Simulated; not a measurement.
**Collinear magnetic orders of EuCr2As2**

Aim: find out whether EuCr2As2 carries moments, and which collinear order costs least.

Method: PBE with U = 6 eV on Eu f; plane-wave spin-polarised DFT, collinear, PAW, self-consistent single point; PAW set soft_1.

### Step 1. The structure

The structure is tetragonal, space group I4/mmm (No. 139). Conventional cell: a = 4.033 Å, b = 4.033 Å, c = 11.916 Å, α = 90.00°, β = 90.00°, γ = 90.00°. Nearest to Eu lie 8 As at 3.27 Å and 8 Cr at 3.60 Å. Nearest to Cr lie 4 As at 2.44 Å and 4 Cr at 2.85 Å and 4 Eu at 3.60 Å. Nearest to As lie 4 Cr at 2.44 Å and 1 As at 3.20 Å and 4 Eu at 3.27 Å. Farther neighbours are not listed.

### Step 2. Order 1, typed as ferro +++

The first start has every moment pointing the same way.

File input.yaml:

```yaml
crystal:
  lattice:
    - [-2.016698, 2.016698, 5.958226]
    - [2.016698, -2.016698, 5.958226]
    - [2.016698, 2.016698, -5.958226]
  atoms:
    - { symbol: Eu, position: [0.0, 0.0, 0.0], spin: 7.0 }
    - { symbol: Cr, position: [0.75, 0.25, 0.5], spin: 2.5 }
    - { symbol: Cr, position: [0.25, 0.75, 0.5], spin: 2.5 }
    - { symbol: As, position: [0.634235, 0.634235, 0.0] }
    - { symbol: As, position: [0.365765, 0.365765, 0.0] }
magnetization:
  spin_polarized: true
kpoints:
  mp_grid: { grid: [12, 12, 12] }
hamiltonian:
  xc: pbe
  hubbard:
    sites: [{ species: Eu, l: f, u_eff: 6.0 }]
    projectors: ortho-atomic
  pseudopotentials: { kind: paw, paw: { folder: soft_1 } }
scf:
  occupations: { method: fermi_dirac, width: 0.05 }
  lower_state_search: "off"
checkpoint:
  write: ground.run
  compress: false
  write_wavefunctions: false
  write_every: 100000
output:
  write_density: true
  write_potential: true
  elf: true
  volumetric_format: npy
```

The run is started by

```
dft run input.yaml --threads 4 --pin off --max-ram 8192MiB --backend cpu --events-out ev --progress --plain --runs-dir out
```

Numbers of over 12 decimals in the logs are rounded to 6 here.

Output:

```text
Engine: dft, x86_64-unknown-linux-gnu
Pseudopotentials: kind: paw
Pseudopotential: Eu, paw, valence charge 17, recommended cutoff 420 eV (normal), soft_1/Eu.paw
Pseudopotential: Cr, paw, valence charge 14, recommended cutoff 420 eV (normal), soft_1/Cr.paw
Pseudopotential: As, paw, valence charge 15, recommended cutoff 420 eV (normal), soft_1/As.paw
Functional definition: PBE
  parameter kappa = 0.804
  parameter beta = 0.066725
  exchange = pbe_x(kappa = kappa, mu = beta*pi^2/3)
  correlation = pbe_c(beta = beta)
Crystal: 5 atoms, lattice volume = 96.930 Å³
Basis set: ecut = 420 eV, 1887 PW (Γ)
Bands: 53, of which v1, the nominal top of the filled ones, is band 38 counted from 1 (37 counted from 0)
Symmetry: 16 space group operations
Space group: I4/mmm (ITA 139), of the structure as read, at distance tolerance 4.6e-5 Å
Magnetic group: BNS 139.531 (UNI 1191), of the structure as read, at distance tolerance 4.6e-5 Å
k-points: 163 of 1728
Non-local potential: Eu, projectors of the file, l = 0: 3, l = 1: 2, l = 2: 2, l = 3: 3
Non-local potential: Cr, projectors of the file, l = 0: 3, l = 1: 2, l = 2: 3, l = 3: 1
Non-local potential: As, projectors of the file, l = 0: 2, l = 1: 2, l = 2: 3, l = 3: 1
PAW form: soft (Blöchl's): semilocal exchange-correlation on the pseudo side does not see the compensation charge
PAW one-centre angular grid: Eu, 590 points (default); XC on 64 Gauss nodes
PAW one-centre angular grid: Cr, 590 points (default); XC on 64 Gauss nodes
PAW one-centre angular grid: As, 590 points (default); XC on 64 Gauss nodes
Initial density: superposition of atomic densities (chi_scale 0.1, normalization cell)
Starting moments: Σ|m| = 12 μB on 3 of 5 sites
Initial wavefunctions: pseudopotential atomic-orbital guess
Functional: x = pbe(κ = 0.804, μ = 0.219515), c = pbe(β = 0.066725)
SCF iter   1: F=—  HF=-25237.920551 eV  |F-HF|=—  |Δ(HF+E_count)|=         —  Δρ=2.32e-1 (↑2.32e-1 ↓1.41e-1)  dr2=3.38e1  dr2_m=2.68e1  M=10.658 μB ∫|m|=10.893 μB  β_m=0.30  ethr=3.10e-3  ⟨swp⟩=6.2  Hψ=58083  notcnv=0
preconditioner: auto → Kerker (q_TF=auto, 2.614 Å⁻¹)  [metal: Δε(μ)=0.002 eV  Ē_g=10.210 eV  σ=0.050 eV  W_gap=0.01  n_scr=32 (ndim 8)  ℏωp=22.9 eV  f_vac=0.000  D(μ)=6.02/eV (n_scr^D=62)]
spin=Collinear: Kerker preconditioning applied to the charge; magnetization (m = ρ↑ − ρ↓) channel mixes plain (no charge-response kernel on spin).
SCF iter   2: F=—  HF=-25235.673994 eV  |F-HF|=—  |Δ(HF+E_count)|=    2.25e0  Δρ=1.25e-1 (↑1.25e-1 ↓1.01e-1)  dr2=1.62e0  dr2_m=1.11e1  M=11.431 μB ∫|m|=11.759 μB  β_m=1.00  ethr=3.10e-3  ⟨swp⟩=3.5  Hψ=38995  notcnv=0  defer=1678
SCF iter   3: F=—  HF=-25232.791144 eV  |F-HF|=—  |Δ(HF+E_count)|=    2.88e0  Δρ=2.50e-2 (↑2.50e-2 ↓1.36e-2)  dr2=9.11e-1  dr2_m=1.94e-1  M=11.344 μB ∫|m|=11.769 μB  β_m=1.00  ethr=2.16e-3  ⟨swp⟩=2.7  Hψ=39113  notcnv=0  defer=1584
SCF iter   4: F=—  HF=-25233.912951 eV  |F-HF|=—  |Δ(HF+E_count)|=    1.12e0  Δρ=4.65e-3 (↑4.65e-3 ↓4.43e-3)  dr2=1.81e-1  dr2_m=3.57e-3  M=11.372 μB ∫|m|=11.816 μB  β_m=0.30  ethr=1.22e-3  ⟨swp⟩=3.0  Hψ=28414  notcnv=0  defer=1585
Mixer restart at iter 4: flushing history
spin-set hold released at iteration 4 (site moments contracting): the magnetisation degrees of freedom join the quasi-Newton model from the next iteration; the mixer history was flushed
SCF iter   5: F=—  HF=-25235.422189 eV  |F-HF|=—  |Δ(HF+E_count)|=    1.51e0  Δρ=4.31e-3 (↑4.22e-3 ↓4.31e-3)  dr2=1.55e-1  dr2_m=4.47e-3  M=11.404 μB ∫|m|=11.853 μB  β_m=0.65  ethr=2.41e-4  ⟨swp⟩=2.5  Hψ=33481  notcnv=0  defer=1586
SCF iter   6: F=—  HF=-25236.724588 eV  |F-HF|=—  |Δ(HF+E_count)|=    1.30e0  Δρ=1.27e-2 (↑1.27e-2 ↓3.64e-3)  dr2=1.63e-1  dr2_m=3.38e-2  M=11.423 μB ∫|m|=11.862 μB  β_m=0.50  ethr=2.07e-4  ⟨swp⟩=3.6  Hψ=34013  notcnv=0  defer=1582
SCF iter   7: F=—  HF=-25236.663555 eV  |F-HF|=—  |Δ(HF+E_count)|=   6.10e-2  Δρ=2.63e-3 (↑2.63e-3 ↓1.83e-3)  dr2=2.38e-2  dr2_m=3.22e-3  M=11.482 μB ∫|m|=11.935 μB  β_m=0.75  ethr=2.07e-4  ⟨swp⟩=3.0  Hψ=32370  notcnv=0  defer=1501
SCF iter   8: F=—  HF=-25236.667078 eV  |F-HF|=—  |Δ(HF+E_count)|=   3.52e-3  Δρ=1.59e-3 (↑1.47e-3 ↓1.59e-3)  dr2=8.86e-3  dr2_m=9.50e-5  M=11.526 μB ∫|m|=11.978 μB  β_m=0.66  ethr=3.18e-5  ⟨swp⟩=2.4  Hψ=27455  notcnv=0  defer=1411
SCF iter   9: F=—  HF=-25236.665853 eV  |F-HF|=—  |Δ(HF+E_count)|=   1.23e-3  Δρ=1.74e-3 (↑1.74e-3 ↓3.90e-4)  dr2=6.22e-3  dr2_m=7.56e-4  M=11.554 μB ∫|m|=12.014 μB  β_m=0.62  ethr=1.18e-5  ⟨swp⟩=2.2  Hψ=30418  notcnv=0  defer=1411
SCF iter  10: F=—  HF=-25236.665658 eV  |F-HF|=—  |Δ(HF+E_count)|=   1.95e-4  Δρ=1.04e-3 (↑1.04e-3 ↓2.73e-4)  dr2=1.61e-3  dr2_m=3.29e-4  M=11.576 μB ∫|m|=12.037 μB  β_m=0.81  ethr=8.30e-6  ⟨swp⟩=1.3  Hψ=16069  notcnv=0  defer=1411
SCF iter  11: F=—  HF=-25236.665718 eV  |F-HF|=—  |Δ(HF+E_count)|=   6.01e-5  Δρ=4.09e-4 (↑4.09e-4 ↓1.02e-4)  dr2=1.48e-4  dr2_m=5.31e-5  M=11.603 μB ∫|m|=12.067 μB  β_m=0.90  ethr=2.15e-6  ⟨swp⟩=1.8  Hψ=18664  notcnv=0  defer=1411
SCF iter  12: F=—  HF=-25236.665731 eV  |F-HF|=—  |Δ(HF+E_count)|=   1.30e-5  Δρ=8.64e-5 (↑8.64e-5 ↓6.89e-5)  dr2=5.38e-6  dr2_m=4.87e-6  M=11.613 μB ∫|m|=12.079 μB  β_m=0.92  ethr=1.98e-7  ⟨swp⟩=2.1  Hψ=26657  notcnv=0  defer=1408
SCF iter  13: F=—  HF=-25236.665768 eV  |F-HF|=—  |Δ(HF+E_count)|=   3.70e-5  Δρ=3.90e-5 (↑2.26e-5 ↓3.90e-5)  dr2=4.12e-6  dr2_m=6.20e-7  M=11.615 μB ∫|m|=12.082 μB  β_m=0.93  ethr=7.18e-9  ⟨swp⟩=2.4  Hψ=28789  notcnv=0  defer=1408
SCF iter  14: F=—  HF=-25236.665767 eV  |F-HF|=—  |Δ(HF+E_count)|=   1.27e-6  Δρ=2.29e-5 (↑2.29e-5 ↓1.15e-5)  dr2=5.66e-7  dr2_m=2.08e-7  M=11.617 μB ∫|m|=12.083 μB  β_m=0.97  ethr=5.50e-9  ⟨swp⟩=2.0  Hψ=24660  notcnv=0  defer=1408
iter 15 met the thresholds in force, and the SCF goes on: an eigenvalue changes by 0.53 meV, over its tolerance of 0.50 meV (output.eigenvalues, Limitations)
SCF iter  15: F=-25236.665767 eV  HF=-25236.665767 eV  |F-HF|=2.88e-8  |Δ(HF+E_count)|=   6.08e-8  Δρ=4.32e-6 (↑4.32e-6 ↓3.36e-6)  dr2=4.61e-8  dr2_m=7.98e-9  M=11.617 μB ∫|m|=12.084 μB  β_m=0.98  ethr=1.33e-10  ⟨swp⟩=11.0  Hψ=74613  notcnv=0
SCF iter  16: F=-25236.665767 eV  HF=-25236.665767 eV  |F-HF|=1.35e-9  |Δ(HF+E_count)|=   4.89e-9  Δρ=1.31e-6 (↑1.31e-6 ↓8.81e-7)  dr2=3.97e-9  dr2_m=2.19e-10  M=11.617 μB ∫|m|=12.084 μB  ethr=6.14e-11  ⟨swp⟩=1.5  Hψ=45756  notcnv=0
SCF 1 converged in 16 iterations: F = -25236.665767 eV  dr2 = 3.97e-9
  greatest PAW one-centre occupation: 1.000 electrons in one spin orbital (limit 2), on the Eu atom at site 0 (counted from 0), in its partial waves of l = 0
SCF converged after 16 iterations
an eigenvalue changed by more than its tolerance at an iteration that met the thresholds in force, so the SCF went on 1 time: the last check found none over its tolerance
Magnetization: 11.6172 μB (43.3086 up, 31.6914 down)
Absolute magnetization: 12.0794 μB (∫|ρ↑−ρ↓|, with the PAW one-centre terms)
Spin contamination: 0.1355 ħ² per cell (⟨S²⟩ above its minimum at these occupations)
Per-site moments (μB) at R_I (Å): [(6.934017, 1.348874), (2.074465, 1.007895), (2.074465, 1.007895), (-0.084413, 1.007895), (-0.084413, 1.007895)]
Free energy (F): -25236.665767 eV
Harris-Foulkes:  -25236.665767 eV  (|F-HF|=1.35e-9)
Internal energy: -25236.630987 eV  (E = F + TS)
E sigma→0 (E₀):  -25236.648377 eV
Entropy (-TS):   -0.034779 eV (-6.956 meV/atom)
Fermi energy:    13.147310 eV
--- Per-component energies (eV) ---
  E_band       = -813.982901
  E_kinetic    = 1095.501188
  E_local      = -8921.892849  (includes V_loc(G=0)·N_el)
  E_nonlocal   = -12.430657
  E_hartree    = 4393.394505
  E_xc         = -518.942222
  E_vxc        = -613.394065  (∫ρ·V_xc dr)
  E_hubbard    = 0.183268  (on-site DFT+U / exact-exchange correction)
  E_vhub       = -20.508111  (the Hubbard potential's part of the band-sum identity)
  E_paw        = -12940.799126  (= ΣΔE_a)
  E_vpaw       = -1128.047085  (= ΣTr[D̂ρ^β])
  E_aug_tail   = 0.001652  (compensation charges beyond the density's cutoff)
  E_ewald      = -8331.646746
  E_smearing   = -0.034779  (= −TS)
  E_closure    = -0.000000  (closes the sum)
  Σ components = -25236.665767   (vs F -25236.665767, Δ=0.00e0)
--- Band table (eV; the first three rows and the last of 326) ---
  k-point 0 ↑: bands = [... 34 lower, 11.1764, 11.2002, 11.2941, 11.2941, 11.9532, 12.3633, 12.9784, 12.9784, ... 11 higher]
  k-point 1 ↑: bands = [... 34 lower, 11.1799, 11.2550, 11.2762, 11.2777, 12.0178, 12.3360, 12.8390, 12.9411, ... 11 higher]
  k-point 2 ↑: bands = [... 34 lower, 11.1791, 11.2387, 11.2771, 11.3564, 12.1045, 12.2744, 12.5230, 12.7803, ... 11 higher]
  k-point 162 ↓: bands = [... 34 lower, 15.0944, 15.0944, 15.5466, 15.8700, 15.9714, 16.7864, 16.7864, 17.2253, ... 11 higher]
Occupation matrices written to <dir>
```

Elapsed: 38 s, on 4 threads of Intel Xeon Platinum 8488C (Sapphire Rapids), shared host; peak memory 1.7 GiB.

Site moment by atom:

```tsv
atom	site moment (μB)
Eu1	6.93
Cr2	2.07
Cr3	2.07
As4	-0.08
As5	-0.08
```

The run ends ferromagnetic, with moments up to 6.93 μB.

Spin density in the ac plane of the conventional cell at fractional y = 0.000, with atoms of Eu and Cr and As within 0.2 Å of it.

Ten even steps from '_' (0 e/Å³) to '@' (13 e/Å³), each cell a mean:
```
**--____________________..++
____________________________
____________________________
____________________________
____________________________
____________..::..__________
____________....____________
____________________________
____________________________
____________________________
____________________________
____________________________
____________________________
____________________________
____________________________
____________________________
____________________________
____________..::..__________
____________....____________
____________________________
____________________________
____________________________
..________________________..
@@++..__________________::##
```
Columns run along a (4.0 Å), rows up along c (11.9 Å), edges of the conventional cell, whose origin can differ from the input's. Atoms in or near the plane, at fractional coordinates: Eu at (0.00, 0.00), Cr at (0.50, 0.75), Cr at (0.50, 0.25), As at (0.00, 0.63), As at (0.00, 0.37).

Valence density in the ac plane of the conventional cell at fractional y = 0.000, with atoms of Eu and Cr and As within 0.2 Å of it. It is the smooth field of the valence electrons, not physical close to the nuclei.

Ten steps, logarithmic in the rise over the least value, from '_' (0 e/Å³) to '@' (35 e/Å³), each cell a mean:
```
##**==::____________..--++**
----::..______________..::--
____________________________
____________________________
________..::====--::________
______..::++##%%##==..______
........::++####**==........
**==::......::--::....::--++
@@%%==::..________....::**@@
##++::..____________..::==**
......________________......
____________________________
..__________________________
--::....______________....::
@@##--....__________..::++%%
@@##--::....______....::++%%
--::::....--====--::....::--
........--++##%%##==........
________::++####**==..______
__________..::--::..________
____________________________
....______________________..
++==--..______________::--==
%%##++::..__________..--++##
```
Columns run along a (4.0 Å), rows up along c (11.9 Å), edges of the conventional cell, whose origin can differ from the input's. Atoms in or near the plane, at fractional coordinates: Eu at (0.00, 0.00), Cr at (0.50, 0.75), Cr at (0.50, 0.25), As at (0.00, 0.63), As at (0.00, 0.37).

ELF in the ac plane of the conventional cell at fractional y = 0.000, with atoms of Eu and Cr and As within 0.2 Å of it. It is the smooth field of the valence electrons, not physical close to the nuclei.

Ten even steps from '0' (0.05) to '9' (0.84), each cell a mean:
```
46862000004785
77520001001367
11000112110011
01111111111111
22211244321122
44212699841134
66522588742456
34663223224664
01576421257740
34677522367763
77764210135777
44321000012344
55532100013455
67776311246776
13677522367752
02576311247741
55652344323665
55422699841355
33212588741123
22211123211122
00011111111100
33100111100123
78740000002578
15872000004873
```
Columns run along a (4.0 Å), rows up along c (11.9 Å), edges of the conventional cell, whose origin can differ from the input's. Atoms in or near the plane, at fractional coordinates: Eu at (0.00, 0.00), Cr at (0.50, 0.75), Cr at (0.50, 0.25), As at (0.00, 0.63), As at (0.00, 0.37).

### Step 3. Start 2: antiferro q=(0,1/2,0) +−+−−+

Wavevectors q are in fractions of the reciprocal vectors of the first cell as typed.

Opposed moments come next; the k mesh has the same density, so that energies compare.

The cell is doubled to 10 atoms to hold this order.

input.yaml, the sections that differ from step 2:

```yaml
crystal:
  lattice:
    - [-2.016698, 2.016698, 5.958226]
    - [4.033396, -4.033396, 11.916452]
    - [2.016698, 2.016698, -5.958226]
  atoms:
    - { symbol: Eu, position: [0.0, 0.0, 0.0], spin: 7.0 }
    - { symbol: Eu, position: [0.0, 0.5, 0.0], spin: -7.0 }
    - { symbol: Cr, position: [0.75, 0.125, 0.5], spin: 2.5 }
    - { symbol: Cr, position: [0.75, 0.625, 0.5], spin: -2.5 }
    - { symbol: Cr, position: [0.25, 0.375, 0.5], spin: -2.5 }
    - { symbol: Cr, position: [0.25, 0.875, 0.5], spin: 2.5 }
    - { symbol: As, position: [0.634235, 0.3171175, 0.0] }
    - { symbol: As, position: [0.634235, 0.8171175, 0.0] }
    - { symbol: As, position: [0.365765, 0.1828825, 0.0] }
    - { symbol: As, position: [0.365765, 0.6828825, 0.0] }
kpoints:
  mp_grid: { grid: [12, 6, 12] }
# magnetization, hamiltonian, scf, checkpoint: as in step 2
# output: removed
```

Output:

```text
basis.fft_grid_basis auto: the FFT boxes are laid along the combinations [[1, 0, 1], [0, 1, 2], [0, 0, 1]] of the cell's own vectors, 4.033, 8.067 and 6.606 Å long. The dense box has 27×54×45 points. Along the cell's own vectors, as sized, it would have 45×90×45, 2.78 times as many. Of the 4 symmetry operations that the crystal satisfies within crystal.symmetry.tolerance (time reversal apart; of a slab, those that ke [...]
[...]
Crystal: 10 atoms, lattice volume = 193.860 Å³
Basis set: ecut = 420 eV, 3771 PW (Γ), FFT grids on a1+a3, a2+2a3, a3
Bands: 105, of which v1, the nominal top of the filled ones, is band 75 counted from 1 (74 counted from 0)
Symmetry: 4 space group operations
[...]
k-points: 242 of 864
[...]
Starting moments: Σ|m| = 24 μB on 6 of 10 sites
Starting magnetic order: antiferromagnet; a translation exchanges its spin sublattices: spin-degenerate at every k-point
[...]
SCF iter   1: F=—  HF=-50476.425709 eV  |F-HF|=—  |Δ(HF+E_count)|=         —  Δρ=1.92e-1 (↑1.92e-1 ↓1.92e-1)  dr2=7.34e1  dr2_m=5.29e1  M=0.000 μB ∫|m|=21.890 μB  β_m=0.30  ethr=3.10e-3  ⟨swp⟩=5.9  Hψ=88550  notcnv=0  defer=341
[...]
SCF iter  19: F=-50473.250253 eV  HF=-50473.250253 eV  |F-HF|=3.77e-8  |Δ(HF+E_count)|=   3.28e-7  Δρ=2.10e-6 (↑2.10e-6 ↓2.10e-6)  dr2=4.05e-8  dr2_m=1.78e-9  M=0.000 μB ∫|m|=24.073 μB  ethr=3.33e-11  ⟨swp⟩=2.0  Hψ=76923  notcnv=0
SCF 1 converged in 19 iterations: F = -50473.250253 eV  dr2 = 4.05e-8
[...]
SCF converged after 19 iterations
[...]
Magnetization: 0.0000 μB (75.0000 up, 75.0000 down)
Absolute magnetization: 24.0778 μB (∫|ρ↑−ρ↓|, with the PAW one-centre terms)
[...]
Per-site moments (μB) at R_I (Å): [(6.923605, 1.348874), (-6.923605, 1.348874), (2.094164, 1.007895), (-2.094164, 1.007895), (-2.094164, 1.007895), (2.094164, 1.007895), (0.034341, 1.007895), (-0.034341, 1.007895), (-0.034341, 1.007895), (0.034341, 1.007895)]
Free energy (F): -50473.250253 eV
[...]
Internal energy: -50473.172134 eV  (E = F + TS)
E sigma→0 (E₀):  -50473.211194 eV
Entropy (-TS):   -0.078119 eV (-7.812 meV/atom)
Fermi energy:    13.123642 eV
[...]
Occupation matrices written to <dir>
```

Run time: 1.8 min. Hardware: 4 threads; peak memory 6.4 GiB; 7.1 min of CPU time.

Site moment by atom:

```tsv
atom	site moment (μB)
Eu1	6.92
Eu2	-6.92
Cr3	2.09
Cr4	-2.09
Cr5	-2.09
Cr6	2.09
As7	0.03
As8	-0.03
As9	-0.03
As10	0.03
```

The run ends antiferromagnetic, with moments up to 6.92 μB, 8.13 meV an atom above the first run in free energy.

### Step 4. Run 3 (antiferro q=(0,1/2,0) +−+−+−)

A self-consistent run from these starting moments shows which magnetic state they lead to.

The cell is doubled to 10 atoms to hold this order.

Edit input.yaml of step 3 so:

```diff
@@ -10,4 +10,4 @@
     - { symbol: Cr, position: [0.75, 0.625, 0.5], spin: -2.5 }
-    - { symbol: Cr, position: [0.25, 0.375, 0.5], spin: -2.5 }
-    - { symbol: Cr, position: [0.25, 0.875, 0.5], spin: 2.5 }
+    - { symbol: Cr, position: [0.25, 0.375, 0.5], spin: 2.5 }
+    - { symbol: Cr, position: [0.25, 0.875, 0.5], spin: -2.5 }
     - { symbol: As, position: [0.634235, 0.3171175, 0.0] }
```

Output:

```text
[...]
Crystal: 10 atoms, lattice volume = 193.860 Å³
Basis set: ecut = 420 eV, 3771 PW (Γ), FFT grids on a1+a3, a2+2a3, a3
Bands: 105, of which v1, the nominal top of the filled ones, is band 75 counted from 1 (74 counted from 0)
Symmetry: 2 space group operations
[...]
k-points: 242 of 864 (time reversal used)
[...]
Free energy (F): -50473.236620 eV
[...]
Internal energy: -50473.153507 eV  (E = F + TS)
E sigma→0 (E₀):  -50473.195063 eV
Entropy (-TS):   -0.083113 eV (-8.311 meV/atom)
Fermi energy:    13.134961 eV
[...]
Occupation matrices written to <dir>
[key lines of the parts left out:]
SCF converged after 26 iterations
Magnetization: 0.0000 μB (75.0000 up, 75.0000 down)
```

The job ended after 3.4 min (4 threads; peak memory 6.3 GiB).

Site moment by atom:

```tsv
atom	site moment (μB)
Eu1	6.93
Eu2	-6.93
Cr3	2.12
Cr4	-2.12
Cr5	2.14
Cr6	-2.14
As7	-0.04
As8	0.04
As9	-0.04
As10	0.04
```

The run ends antiferromagnetic, with moments up to 6.93 μB, 9.49 meV an atom above the first run in free energy.

[end of part 1 of 2]

[Logs and program files are shortened in this print: banners, set-up blocks, solver, clock and traceback lines can be left out without a mark of their own.]

[Logs are printed without paths, hosts, clocks, repeated set-up lines and the standing remarks that a program may print on its own settings, such as how far it seeks lower states.]

[Hosts, paths, dates, database ids (printed as entryN), source tags and the programs' standing remarks are cut or masked in the printed files.]

[Where a cell is said to come from a database of computed structures, the database is the Materials Project.]
